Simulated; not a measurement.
## EuGa4: which magnetic order is lowest

Aim: find out whether EuGa4 carries moments, and which collinear order costs least.

Method: PBEsol with U = 6 eV on Eu f; plane-wave spin-polarised DFT, collinear, default PAW files, self-consistent single point.

The experiments to compare with:

For EuGa4, BaAl4-type tetragonal (Ga self-flux grown single crystal, 4.5 K), “Magnetic structure of divalent europium compound EuGa4 studied by single crystal time-of-flight neutron diffraction” (2016, arxiv:1607.02239) gives, by single-crystal TOF neutron diffraction refinement: moment (ordered moment per Eu, within the basal plane) 6.4 ± 0.2 μB [measured at 4.5 K, not extrapolated to zero; Eu2+ form factor assumed, two-domain model …].

The database entry behind the starting cell differs from later determinations by our own check (about 0.5 % long), so it need not match the best structure at ambient conditions.

## Step 1: Starting point

It takes space group I4/mmm (No. 139, tetragonal). The conventional cell has a = 4.420 Å, b = 4.420 Å, c = 10.720 Å, α = 90.00°, β = 90.00°, γ = 90.00°. Nearest to Eu lie 16 Ga at 3.38 to 3.47 Å. Nearest to Ga lie 8 Ga at 2.61 to 3.13 Å and 4 Eu at 3.47 Å. Nearest to Ga lie 5 Ga at 2.57 to 2.61 Å and 4 Eu at 3.38 Å. Farther neighbours are not listed.

## Step 2: Start 1: ferro +

The density is converged from the given moments; the state reached depends on that start.

All moments start parallel, the simplest order.

Contents of input.yaml:

```yaml
crystal:
  lattice:
    - [-2.21, 2.21, 5.36]
    - [2.21, -2.21, 5.36]
    - [2.21, 2.21, -5.36]
  atoms:
    - { symbol: Eu, position: [0.0, 0.0, 0.0], spin: 7.0 }
    - { symbol: Ga, position: [0.75, 0.25, 0.5] }
    - { symbol: Ga, position: [0.25, 0.75, 0.5] }
    - { symbol: Ga, position: [0.38, 0.38, 0.0] }
    - { symbol: Ga, position: [0.62, 0.62, 0.0] }
magnetization:
  spin_polarized: true
kpoints:
  mp_grid: { grid: [12, 12, 12] }
hamiltonian:
  xc: pbesol
  hubbard:
    sites: [{ species: Eu, l: f, u_eff: 6.0 }]
    projectors: ortho-atomic
scf:
  occupations: { method: fermi_dirac, width: 0.1 }
  lower_state_search: "off"
checkpoint:
  write: ground.run
  compress: false
  write_wavefunctions: false
  write_every: 100000
output:
  write_density: true
  write_potential: true
  elf: true
  volumetric_format: npy
```

Started as:

```console
$ dft run input.yaml --threads 4 --pin off --max-ram 8192MiB --backend cpu --events-out ev --progress --plain --runs-dir out
```

Numbers of over 12 decimals in the logs are rounded to 6 here.

The log of the run:

```text
Engine: dft, x86_64-unknown-linux-gnu
Pseudopotentials: kind: paw
Pseudopotential: Eu, paw, valence charge 17, recommended cutoff 420 eV (normal), Eu.paw
Pseudopotential: Ga, paw, valence charge 13, recommended cutoff 420 eV (normal), Ga.paw
Functional definition: PBEsol
  exchange = pbesol_x
  correlation = pbesol_c
Crystal: 5 atoms, lattice volume = 104.715 Å³
Basis set: ecut = 420 eV, 2081 PW (Γ)
Bands: 46, of which v1, the nominal top of the filled ones, is band 35 counted from 1 (34 counted from 0)
Symmetry: 16 space group operations
Space group: I4/mmm (ITA 139), of the structure as read, at distance tolerance 4.7e-5 Å
Magnetic group: BNS 139.531 (UNI 1191), of the structure as read, at distance tolerance 4.7e-5 Å
k-points: 163 of 1728
Non-local potential: Eu, projectors of the file, l = 0: 3, l = 1: 2, l = 2: 2, l = 3: 3
Non-local potential: Ga, projectors of the file, l = 0: 2, l = 1: 2, l = 2: 3, l = 3: 1
PAW form: soft (Blöchl's): semilocal exchange-correlation on the pseudo side does not see the compensation charge
PAW frozen core: Eu, regenerated for the run's functional, and the local potential with it (the file was generated under x = pbe(κ = 0.804, μ = 0.219515), c = pbe(β = 0.066725))
PAW frozen core: Ga, regenerated for the run's functional, and the local potential with it (the file was generated under x = pbe(κ = 0.804, μ = 0.219515), c = pbe(β = 0.066725))
PAW one-centre angular grid: Eu, 590 points (default); XC on 64 Gauss nodes
PAW one-centre angular grid: Ga, 590 points (default); XC on 64 Gauss nodes
Initial density: superposition of atomic densities (chi_scale 0.1, normalization cell)
Starting moments: Σ|m| = 7 μB on 1 of 5 sites
Initial wavefunctions: pseudopotential atomic-orbital guess
Functional: x = pbesol(κ = 0.804, μ = 0.123457), c = pbesol(β = 0.046)
SCF iter   1: F=—  HF=-23637.566312 eV  |F-HF|=—  |Δ(HF+E_count)|=         —  Δρ=2.01e-1 (↑2.01e-1 ↓1.52e-1)  dr2=3.08e0  dr2_m=2.97e1  M=7.269 μB ∫|m|=7.494 μB  β_m=1.00  ethr=3.10e-3  ⟨swp⟩=6.1  Hψ=61318  notcnv=0  defer=2
preconditioner: auto → Kerker (q_TF=auto, 2.545 Å⁻¹)  [metal: Δε(μ)=0.004 eV  Ē_g=14.771 eV  σ=0.100 eV  W_gap=0.01  n_scr=32 (ndim 8)  ℏωp=29.7 eV  f_vac=0.000  D(μ)=1.45/eV (n_scr^D=10)]
spin=Collinear: Kerker preconditioning applied to the charge; magnetization (m = ρ↑ − ρ↓) channel mixes plain (no charge-response kernel on spin).
SCF iter   2: F=—  HF=-23630.442795 eV  |F-HF|=—  |Δ(HF+E_count)|=    7.12e0  Δρ=3.74e-2 (↑3.74e-2 ↓1.71e-2)  dr2=8.46e-1  dr2_m=5.73e-1  M=7.085 μB ∫|m|=7.311 μB  β_m=1.00  ethr=3.10e-3  ⟨swp⟩=3.1  Hψ=38466  notcnv=0  defer=1171
SCF iter   3: F=—  HF=-23633.144996 eV  |F-HF|=—  |Δ(HF+E_count)|=    2.70e0  Δρ=8.84e-3 (↑8.84e-3 ↓6.10e-3)  dr2=1.53e-1  dr2_m=8.13e-3  M=7.037 μB ∫|m|=7.227 μB  β_m=1.00  ethr=1.23e-3  ⟨swp⟩=3.7  Hψ=32478  notcnv=0  defer=1194
SCF iter   4: F=—  HF=-23635.967988 eV  |F-HF|=—  |Δ(HF+E_count)|=    2.82e0  Δρ=5.78e-3 (↑5.78e-3 ↓2.47e-3)  dr2=1.50e-2  dr2_m=1.27e-2  M=7.022 μB ∫|m|=7.196 μB  β_m=0.30  ethr=2.21e-4  ⟨swp⟩=2.8  Hψ=29648  notcnv=0  defer=1169
SCF iter   5: F=—  HF=-23637.917465 eV  |F-HF|=—  |Δ(HF+E_count)|=    1.95e0  Δρ=4.23e-3 (↑1.83e-3 ↓4.23e-3)  dr2=9.35e-3  dr2_m=7.74e-3  M=7.027 μB ∫|m|=7.196 μB  β_m=1.00  ethr=2.17e-5  ⟨swp⟩=2.8  Hψ=32337  notcnv=0  defer=1158
SCF iter   6: F=—  HF=-23638.647696 eV  |F-HF|=—  |Δ(HF+E_count)|=   7.30e-1  Δρ=1.73e-3 (↑1.41e-3 ↓1.73e-3)  dr2=2.48e-3  dr2_m=1.65e-3  M=7.024 μB ∫|m|=7.188 μB  β_m=1.00  ethr=1.36e-5  ⟨swp⟩=2.5  Hψ=28022  notcnv=0  defer=1146
SCF iter   7: F=—  HF=-23639.004614 eV  |F-HF|=—  |Δ(HF+E_count)|=   3.57e-1  Δρ=1.37e-3 (↑1.37e-3 ↓7.43e-4)  dr2=5.70e-4  dr2_m=1.02e-3  M=7.022 μB ∫|m|=7.187 μB  β_m=0.30  ethr=3.59e-6  ⟨swp⟩=2.5  Hψ=29346  notcnv=0  defer=1136
SCF iter   8: F=—  HF=-23639.131453 eV  |F-HF|=—  |Δ(HF+E_count)|=   1.27e-1  Δρ=9.50e-4 (↑6.72e-4 ↓9.50e-4)  dr2=2.30e-4  dr2_m=5.50e-4  M=7.024 μB ∫|m|=7.188 μB  β_m=1.00  ethr=8.26e-7  ⟨swp⟩=2.6  Hψ=26826  notcnv=0  defer=1114
SCF iter   9: F=—  HF=-23639.195778 eV  |F-HF|=—  |Δ(HF+E_count)|=   6.43e-2  Δρ=1.16e-3 (↑1.16e-3 ↓2.65e-4)  dr2=7.56e-4  dr2_m=4.69e-4  M=7.022 μB ∫|m|=7.187 μB  β_m=0.30  ethr=3.34e-7  ⟨swp⟩=2.8  Hψ=33332  notcnv=0  defer=1111
SCF iter  10: F=—  HF=-23639.224313 eV  |F-HF|=—  |Δ(HF+E_count)|=   2.85e-2  Δρ=5.82e-4 (↑5.82e-4 ↓3.25e-4)  dr2=6.82e-5  dr2_m=1.91e-4  M=7.024 μB ∫|m|=7.188 μB  β_m=1.00  ethr=3.34e-7  ⟨swp⟩=2.1  Hψ=25988  notcnv=0  defer=1105
[...]
Mixer restart at iter 12: flushing history
spin-set hold released at iteration 12 (settled: charge residual and site-moment steps within their bounds): the magnetisation degrees of freedom join the quasi-Newton model from the next iteration; the mixer history was flushed
SCF iter  13: F=—  HF=-23639.250324 eV  |F-HF|=—  |Δ(HF+E_count)|=   3.39e-3  Δρ=1.12e-4 (↑6.53e-5 ↓1.12e-4)  dr2=4.20e-6  dr2_m=7.06e-6  M=7.024 μB ∫|m|=7.189 μB  β_m=0.65  ethr=1.13e-9  ⟨swp⟩=3.0  Hψ=36683  notcnv=0  defer=1101
SCF iter  14: F=—  HF=-23639.253755 eV  |F-HF|=—  |Δ(HF+E_count)|=   3.43e-3  Δρ=1.44e-4 (↑1.44e-4 ↓7.04e-5)  dr2=4.26e-6  dr2_m=1.10e-5  M=7.024 μB ∫|m|=7.188 μB  β_m=0.78  ethr=1.13e-9  ⟨swp⟩=3.9  Hψ=40231  notcnv=0  defer=1101
SCF iter  15: F=—  HF=-23639.253758 eV  |F-HF|=—  |Δ(HF+E_count)|=   2.78e-6  Δρ=2.97e-5 (↑2.97e-5 ↓2.29e-5)  dr2=1.98e-6  dr2_m=1.25e-7  M=7.024 μB ∫|m|=7.189 μB  β_m=0.71  ethr=1.13e-9  ⟨swp⟩=2.5  Hψ=26757  notcnv=0  defer=1101
iter 16 met the thresholds in force, and the SCF goes on: an eigenvalue changes by 1.40 meV, over its tolerance of 0.50 meV (output.eigenvalues, Limitations)
SCF iter  16: F=-23639.253757 eV  HF=-23639.253757 eV  |F-HF|=2.48e-8  |Δ(HF+E_count)|=   1.36e-6  Δρ=1.35e-5 (↑1.35e-5 ↓6.30e-6)  dr2=6.16e-8  dr2_m=9.11e-8  M=7.024 μB ∫|m|=7.188 μB  β_m=0.75  ethr=1.45e-10  ⟨swp⟩=10.0  Hψ=71208  notcnv=0
iter 17 met the thresholds in force, and the SCF goes on: an eigenvalue changes by 0.58 meV, over its tolerance of 0.50 meV (output.eigenvalues, Limitations)
SCF iter  17: F=-23639.253757 eV  HF=-23639.253757 eV  |F-HF|=4.51e-9  |Δ(HF+E_count)|=   5.74e-8  Δρ=4.78e-6 (↑4.78e-6 ↓2.71e-6)  dr2=8.14e-9  dr2_m=1.30e-8  M=7.024 μB ∫|m|=7.188 μB  β_m=1.00  ethr=8.93e-11  ⟨swp⟩=1.6  Hψ=35091  notcnv=0
Mixer restart at iter 17: flushing history
SCF iter  18: F=-23639.253757 eV  HF=-23639.253757 eV  |F-HF|=6.67e-8  |Δ(HF+E_count)|=   2.96e-8  Δρ=4.96e-6 (↑4.96e-6 ↓1.40e-6)  dr2=5.62e-8  dr2_m=3.72e-9  M=7.024 μB ∫|m|=7.189 μB  ethr=1.18e-11  ⟨swp⟩=2.7  Hψ=49764  notcnv=0
SCF 1 converged in 18 iterations: F = -23639.253757 eV  dr2 = 5.62e-8
  greatest PAW one-centre occupation: 1.000 electrons in one spin orbital (limit 2), on the Eu atom at site 0 (counted from 0), in its partial waves of l = 0
SCF converged after 18 iterations
an eigenvalue changed by more than its tolerance at an iteration that met the thresholds in force, so the SCF went on 2 times, its first undamped step at iteration 17: the last check found none over its tolerance
Magnetization: 7.0242 μB (38.0121 up, 30.9879 down)
Absolute magnetization: 7.1848 μB (∫|ρ↑−ρ↓|, with the PAW one-centre terms)
Spin contamination: 0.0683 ħ² per cell (⟨S²⟩ above its minimum at these occupations)
Per-site moments (μB) at R_I (Å): [(6.948709, 1.394166), (-0.011074, 1.077740), (-0.011074, 1.077740), (-0.013465, 1.061280), (-0.013465, 1.061280)]
Free energy (F): -23639.253757 eV
Harris-Foulkes:  -23639.253757 eV  (|F-HF|=6.67e-8)
Internal energy: -23639.210092 eV  (E = F + TS)
E sigma→0 (E₀):  -23639.231924 eV
Entropy (-TS):   -0.043665 eV (-8.733 meV/atom)
Fermi energy:    10.699892 eV
--- Per-component energies (eV) ---
  E_band       = -120.972939
  E_kinetic    = 812.909789
  E_local      = -9222.782953  (includes V_loc(G=0)·N_el)
  E_nonlocal   = 2179.320167
  E_hartree    = 4212.365905
  E_xc         = -451.221385
  E_vxc        = -436.090975  (∫ρ·V_xc dr)
  E_hubbard    = 0.176565  (on-site DFT+U / exact-exchange correction)
  E_vhub       = -20.517011  (the Hubbard potential's part of the band-sum identity)
  E_paw        = -14080.118347  (= ΣΔE_a)
  E_vpaw       = -1858.537387  (= ΣTr[D̂ρ^β])
  E_aug_tail   = -0.000450  (compensation charges beyond the density's cutoff)
  E_ewald      = -7093.898124
  E_core_change = 4.038742  (= ΣΔE_core)
  E_smearing   = -0.043665  (= −TS)
  E_closure    = 0.000000  (closes the sum)
  Σ components = -23639.253757   (vs F -23639.253757, Δ=0.00e0)
--- Band table (eV; the first three rows and the last of 326) ---
  k-point 0 ↑: bands = [... 31 lower, 8.5208, 8.5922, 8.5922, 8.6134, 8.6238, 8.8843, 10.2674, 11.4835, ... 7 higher]
  k-point 1 ↑: bands = [... 31 lower, 8.5301, 8.5894, 8.5933, 8.6214, 8.6468, 9.5780, 9.8832, 10.6714, ... 7 higher]
  k-point 2 ↑: bands = [... 31 lower, 8.5811, 8.5832, 8.6027, 8.6253, 8.6797, 9.3252, 9.5899, 11.0597, ... 7 higher]
  k-point 162 ↓: bands = [... 31 lower, 12.0693, 12.2748, 12.2748, 13.2877, 13.2901, 14.6071, 14.6071, 14.8141, ... 7 higher]
Occupation matrices written to <dir>
```

Elapsed: 26 s, on 4 threads of Intel Xeon 6975P-C (Granite Rapids), shared host; peak memory 1.6 GiB; 97 s of CPU time.

Reading the cycles: dr2 is the Hartree energy of the density residual (eV), the measure of convergence; HF is the Harris–Foulkes estimate of the energy, which meets the free energy F at convergence.

Site moment by atom:

```csv
atom,site moment (μB)
Eu1,6.95
Ga2,-0.01
Ga3,-0.01
Ga4,-0.01
Ga5,-0.01
```

The run ends ferromagnetic, with moments up to 6.95 μB.

Spin density in the ac plane of the conventional cell at fractional y = 0.000, with atoms of Eu and Ga within 0.2 Å of it.

Values in e/Å³, 24 rows by 14 columns, each cell a mean:
```
 9  4  1  0  0  0  0  0  0  0  0  0  2  7
 1  0  0  0  0  0  0  0  0  0  0  0  0  1
 0  0  0  0  0  0  0  0  0  0  0  0  0  0
 0  0  0  0  0  0  0  0  0  0  0  0  0  0
 0  0  0  0  0  0  0  0  0  0  0  0  0  0
 0  0  0  0  0  0  0  0  0  0  0  0  0  0
 0  0  0  0  0  0  0  0  0  0  0  0  0  0
 0  0  0  0  0  0  0  0  0  0  0  0  0  0
 0  0  0  0  0  0  0  0  0  0  0  0  0  0
 0  0  0  0  0  0  0  0  0  0  0  0  0  0
 0  0  0  0  0  0  0  0  0  0  0  0  0  0
 0  0  0  0  0  0  0  0  0  0  0  0  0  0
 0  0  0  0  0  0  0  0  0  0  0  0  0  0
 0  0  0  0  0  0  0  0  0  0  0  0  0  0
 0  0  0  0  0  0  0  0  0  0  0  0  0  0
 0  0  0  0  0  0  0  0  0  0  0  0  0  0
 0  0  0  0  0  0  0  0  0  0  0  0  0  0
 0  0  0  0  0  0  0  0  0  0  0  0  0  0
 0  0  0  0  0  0  0  0  0  0  0  0  0  0
 0  0  0  0  0  0  0  0  0  0  0  0  0  0
 0  0  0  0  0  0  0  0  0  0  0  0  0  0
 0  0  0  0  0  0  0  0  0  0  0  0  0  0
 3  1  0  0  0  0  0  0  0  0  0  0  1  2
13  6  1  0  0  0  0  0  0  0  0  0  2 10
```
Columns run along a (4.4 Å), rows up along c (10.7 Å), edges of the conventional cell, whose origin can differ from the input's. Atoms in or near the plane, at fractional coordinates: Eu at (0.00, 0.00), Ga at (0.50, 0.75), Ga at (0.50, 0.25), Ga at (0.00, 0.38), Ga at (0.00, 0.62).

Valence density in the ac plane of the conventional cell at fractional y = 0.000, with atoms of Eu and Ga within 0.2 Å of it. It is the smooth field of the valence electrons, not physical close to the nuclei.

Values in e/Å³, 24 rows by 14 columns, each cell a mean:
```
10  6  2  1  0  0  0  0  0  0  0  1  4  8
 3  2  1  0  0  0  0  0  0  0  0  0  1  2
 0  0  0  0  0  0  0  0  0  0  0  0  0  0
 0  0  0  0  0  0  0  0  0  0  0  0  0  0
 0  0  0  0  0  1  2  4  2  0  0  0  0  0
 0  0  0  0  1  3 20 33  9  1  0  0  0  0
 0  0  0  0  0  2 11 19  6  1  0  0  0  0
 2  1  0  0  0  1  1  1  1  0  0  0  1  2
29  8  1  0  0  0  0  0  0  0  0  1  3 18
23  7  1  0  0  0  0  0  0  0  0  0  2 14
 2  1  0  0  0  0  0  0  0  0  0  0  1  1
 0  0  0  0  0  0  0  0  0  0  0  0  0  0
 0  0  0  0  0  0  0  0  0  0  0  0  0  0
 5  2  1  0  0  0  0  0  0  0  0  0  1  3
36 10  1  0  0  0  0  0  0  0  0  1  3 22
14  4  1  0  0  0  0  0  0  0  0  0  2  9
 1  1  0  0  0  1  2  4  2  1  0  0  0  1
 0  0  0  0  1  3 20 33  9  1  0  0  0  0
 0  0  0  0  0  2 11 19  6  1  0  0  0  0
 0  0  0  0  0  0  1  1  1  0  0  0  0  0
 0  0  0  0  0  0  0  0  0  0  0  0  0  0
 1  1  0  0  0  0  0  0  0  0  0  0  0  1
 5  3  1  0  0  0  0  0  0  0  0  1  2  4
13  8  3  1  0  0  0  0  0  0  0  1  5 10
```
Columns run along a (4.4 Å), rows up along c (10.7 Å), edges of the conventional cell, whose origin can differ from the input's. Atoms in or near the plane, at fractional coordinates: Eu at (0.00, 0.00), Ga at (0.50, 0.75), Ga at (0.50, 0.25), Ga at (0.00, 0.38), Ga at (0.00, 0.62).

ELF in the ac plane of the conventional cell at fractional y = 0.000, with atoms of Eu and Ga within 0.2 Å of it. It is the smooth field of the valence electrons, not physical close to the nuclei.

Values, 24 rows by 14 columns, each cell a mean:
```
0.38 0.66 0.73 0.47 0.14 0.06 0.11 0.12 0.08 0.07 0.26 0.63 0.76 0.53
0.72 0.67 0.51 0.23 0.09 0.14 0.25 0.27 0.20 0.10 0.12 0.35 0.61 0.71
0.33 0.26 0.14 0.10 0.19 0.34 0.44 0.46 0.41 0.27 0.13 0.10 0.19 0.30
0.06 0.07 0.10 0.21 0.34 0.38 0.37 0.36 0.38 0.38 0.29 0.15 0.08 0.06
0.12 0.14 0.21 0.29 0.30 0.27 0.19 0.17 0.23 0.29 0.31 0.26 0.17 0.13
0.25 0.26 0.31 0.32 0.27 0.17 0.07 0.19 0.09 0.23 0.29 0.33 0.28 0.25
0.28 0.31 0.39 0.41 0.31 0.20 0.08 0.10 0.12 0.26 0.36 0.42 0.35 0.29
0.18 0.23 0.32 0.44 0.44 0.34 0.27 0.25 0.30 0.39 0.46 0.38 0.27 0.19
0.16 0.09 0.24 0.37 0.51 0.50 0.45 0.43 0.47 0.52 0.46 0.31 0.17 0.07
0.10 0.11 0.25 0.34 0.44 0.45 0.42 0.41 0.43 0.46 0.40 0.30 0.18 0.07
0.23 0.27 0.33 0.38 0.38 0.29 0.23 0.21 0.25 0.33 0.40 0.36 0.31 0.25
0.48 0.48 0.50 0.45 0.32 0.20 0.12 0.11 0.15 0.25 0.39 0.48 0.50 0.48
0.38 0.41 0.44 0.44 0.34 0.22 0.15 0.13 0.17 0.27 0.39 0.44 0.42 0.39
0.14 0.20 0.29 0.36 0.41 0.35 0.30 0.28 0.32 0.38 0.39 0.33 0.25 0.16
0.18 0.08 0.23 0.34 0.47 0.50 0.47 0.47 0.48 0.50 0.41 0.29 0.16 0.06
0.09 0.13 0.27 0.40 0.51 0.45 0.38 0.36 0.41 0.49 0.48 0.33 0.21 0.09
0.24 0.27 0.35 0.44 0.39 0.28 0.19 0.17 0.23 0.33 0.43 0.41 0.31 0.25
0.29 0.31 0.37 0.37 0.29 0.17 0.07 0.19 0.09 0.23 0.32 0.39 0.35 0.30
0.19 0.21 0.27 0.31 0.28 0.20 0.08 0.10 0.13 0.25 0.29 0.30 0.24 0.20
0.08 0.10 0.17 0.28 0.33 0.31 0.26 0.25 0.29 0.32 0.31 0.23 0.13 0.09
0.09 0.08 0.08 0.16 0.31 0.41 0.43 0.43 0.42 0.37 0.24 0.11 0.07 0.09
0.53 0.43 0.25 0.11 0.13 0.26 0.38 0.41 0.33 0.19 0.11 0.17 0.34 0.49
0.69 0.74 0.64 0.33 0.10 0.10 0.18 0.20 0.14 0.08 0.18 0.49 0.71 0.71
0.18 0.60 0.76 0.52 0.15 0.06 0.09 0.10 0.07 0.07 0.30 0.67 0.74 0.36
```
Columns run along a (4.4 Å), rows up along c (10.7 Å), edges of the conventional cell, whose origin can differ from the input's. Atoms in or near the plane, at fractional coordinates: Eu at (0.00, 0.00), Ga at (0.50, 0.75), Ga at (0.50, 0.25), Ga at (0.00, 0.38), Ga at (0.00, 0.62).

## Step 3: Order 2, typed as antiferro q=(0,0,1/2) +−

Wavevectors q are in fractions of the reciprocal vectors of the first cell as typed.

Opposed moments come next; the k mesh has the same density, so that energies compare.

The cell is doubled to 10 atoms to hold this order.

input.yaml, the sections that differ from step 2:

```yaml
crystal:
  lattice:
    - [-2.21, 2.21, 5.36]
    - [2.21, -2.21, 5.36]
    - [4.42, 4.42, -10.72]
  atoms:
    - { symbol: Eu, position: [0.0, 0.0, 0.0], spin: 7.0 }
    - { symbol: Eu, position: [0.0, 0.0, 0.5], spin: -7.0 }
    - { symbol: Ga, position: [0.75, 0.25, 0.25] }
    - { symbol: Ga, position: [0.75, 0.25, 0.75] }
    - { symbol: Ga, position: [0.25, 0.75, 0.25] }
    - { symbol: Ga, position: [0.25, 0.75, 0.75] }
    - { symbol: Ga, position: [0.38, 0.38, 0.0] }
    - { symbol: Ga, position: [0.38, 0.38, 0.5] }
    - { symbol: Ga, position: [0.62, 0.62, 0.0] }
    - { symbol: Ga, position: [0.62, 0.62, 0.5] }
kpoints:
  mp_grid: { grid: [12, 12, 6] }
# magnetization, hamiltonian, scf, checkpoint: as in step 2
# output: removed
```

The log of the run:

```text
[...]
Crystal: 10 atoms, lattice volume = 209.430 Å³
Basis set: ecut = 420 eV, 4107 PW (Γ)
Bands: 92, of which v1, the nominal top of the filled ones, is band 69 counted from 1 (68 counted from 0)
Symmetry: 8 space group operations
[...]
k-points: 154 of 864
[...]
Starting moments: Σ|m| = 14 μB on 2 of 10 sites
Starting magnetic order: antiferromagnet; a translation exchanges its spin sublattices: spin-degenerate at every k-point
[...]
SCF iter   1: F=—  HF=-47275.234943 eV  |F-HF|=—  |Δ(HF+E_count)|=         —  Δρ=1.78e-1 (↑1.78e-1 ↓1.78e-1)  dr2=6.22e0  dr2_m=5.95e1  M=0.000 μB ∫|m|=14.955 μB  β_m=1.00  ethr=3.10e-3  ⟨swp⟩=5.4  Hψ=56615  notcnv=0  defer=268
[...]
SCF iter  17: F=-47278.506953 eV  HF=-47278.506953 eV  |F-HF|=3.17e-8  |Δ(HF+E_count)|=   2.13e-7  Δρ=3.50e-6 (↑3.50e-6 ↓3.50e-6)  dr2=5.06e-9  dr2_m=2.31e-8  M=0.000 μB ∫|m|=14.315 μB  ethr=2.67e-11  ⟨swp⟩=3.9  Hψ=35787  notcnv=0
SCF 1 converged in 17 iterations: F = -47278.506953 eV  dr2 = 5.06e-9
[...]
SCF converged after 17 iterations
Magnetization: 0.0000 μB (69.0000 up, 69.0000 down)
Absolute magnetization: 14.3195 μB (∫|ρ↑−ρ↓|, with the PAW one-centre terms)
[...]
Per-site moments (μB) at R_I (Å): [(6.953771, 1.394166), (-6.953771, 1.394166), (3.5765817429379664e-16, 1.077740), (-5.107596751236828e-16, 1.077740), (3.6785347209455746e-16, 1.077740), (-6.473873094004098e-16, 1.077740), (0.00118981, 1.061280), (-0.00118981, 1.061280), (0.00118981, 1.061280), (-0.00118981, 1.061280)]
Free energy (F): -47278.506953 eV
[...]
Internal energy: -47278.419585 eV  (E = F + TS)
E sigma→0 (E₀):  -47278.463269 eV
Entropy (-TS):   -0.087368 eV (-8.737 meV/atom)
Fermi energy:    10.699364 eV
[...]
Occupation matrices written to <dir>
```

Run time: 43 s. Hardware: 4 threads; peak memory 4.3 GiB; 2.8 min of CPU time.

Site moment by atom:

```csv
atom,site moment (μB)
Eu1,6.95
Eu2,-6.95
Ga3,0.00
Ga4,0.00
Ga5,0.00
Ga6,0.00
Ga7,0.00
Ga8,0.00
Ga9,0.00
Ga10,0.00
```

The run ends antiferromagnetic, with moments up to 6.95 μB, 0.0561 meV an atom above the first run in free energy.

(Part 1 of 2 ends here.)

[Logs and program files are shortened in this print: banners, set-up blocks, solver, clock and traceback lines can be left out without a mark of their own.]

[Logs are printed without paths, hosts, clocks, repeated set-up lines and the standing remarks that a program may print on its own settings, such as how far it seeks lower states.]

[Hosts, paths, dates, database ids (printed as entryN), source tags and the programs' standing remarks are cut or masked in the printed files.]

[Where a cell is said to come from a database of computed structures, the database is the Materials Project.]
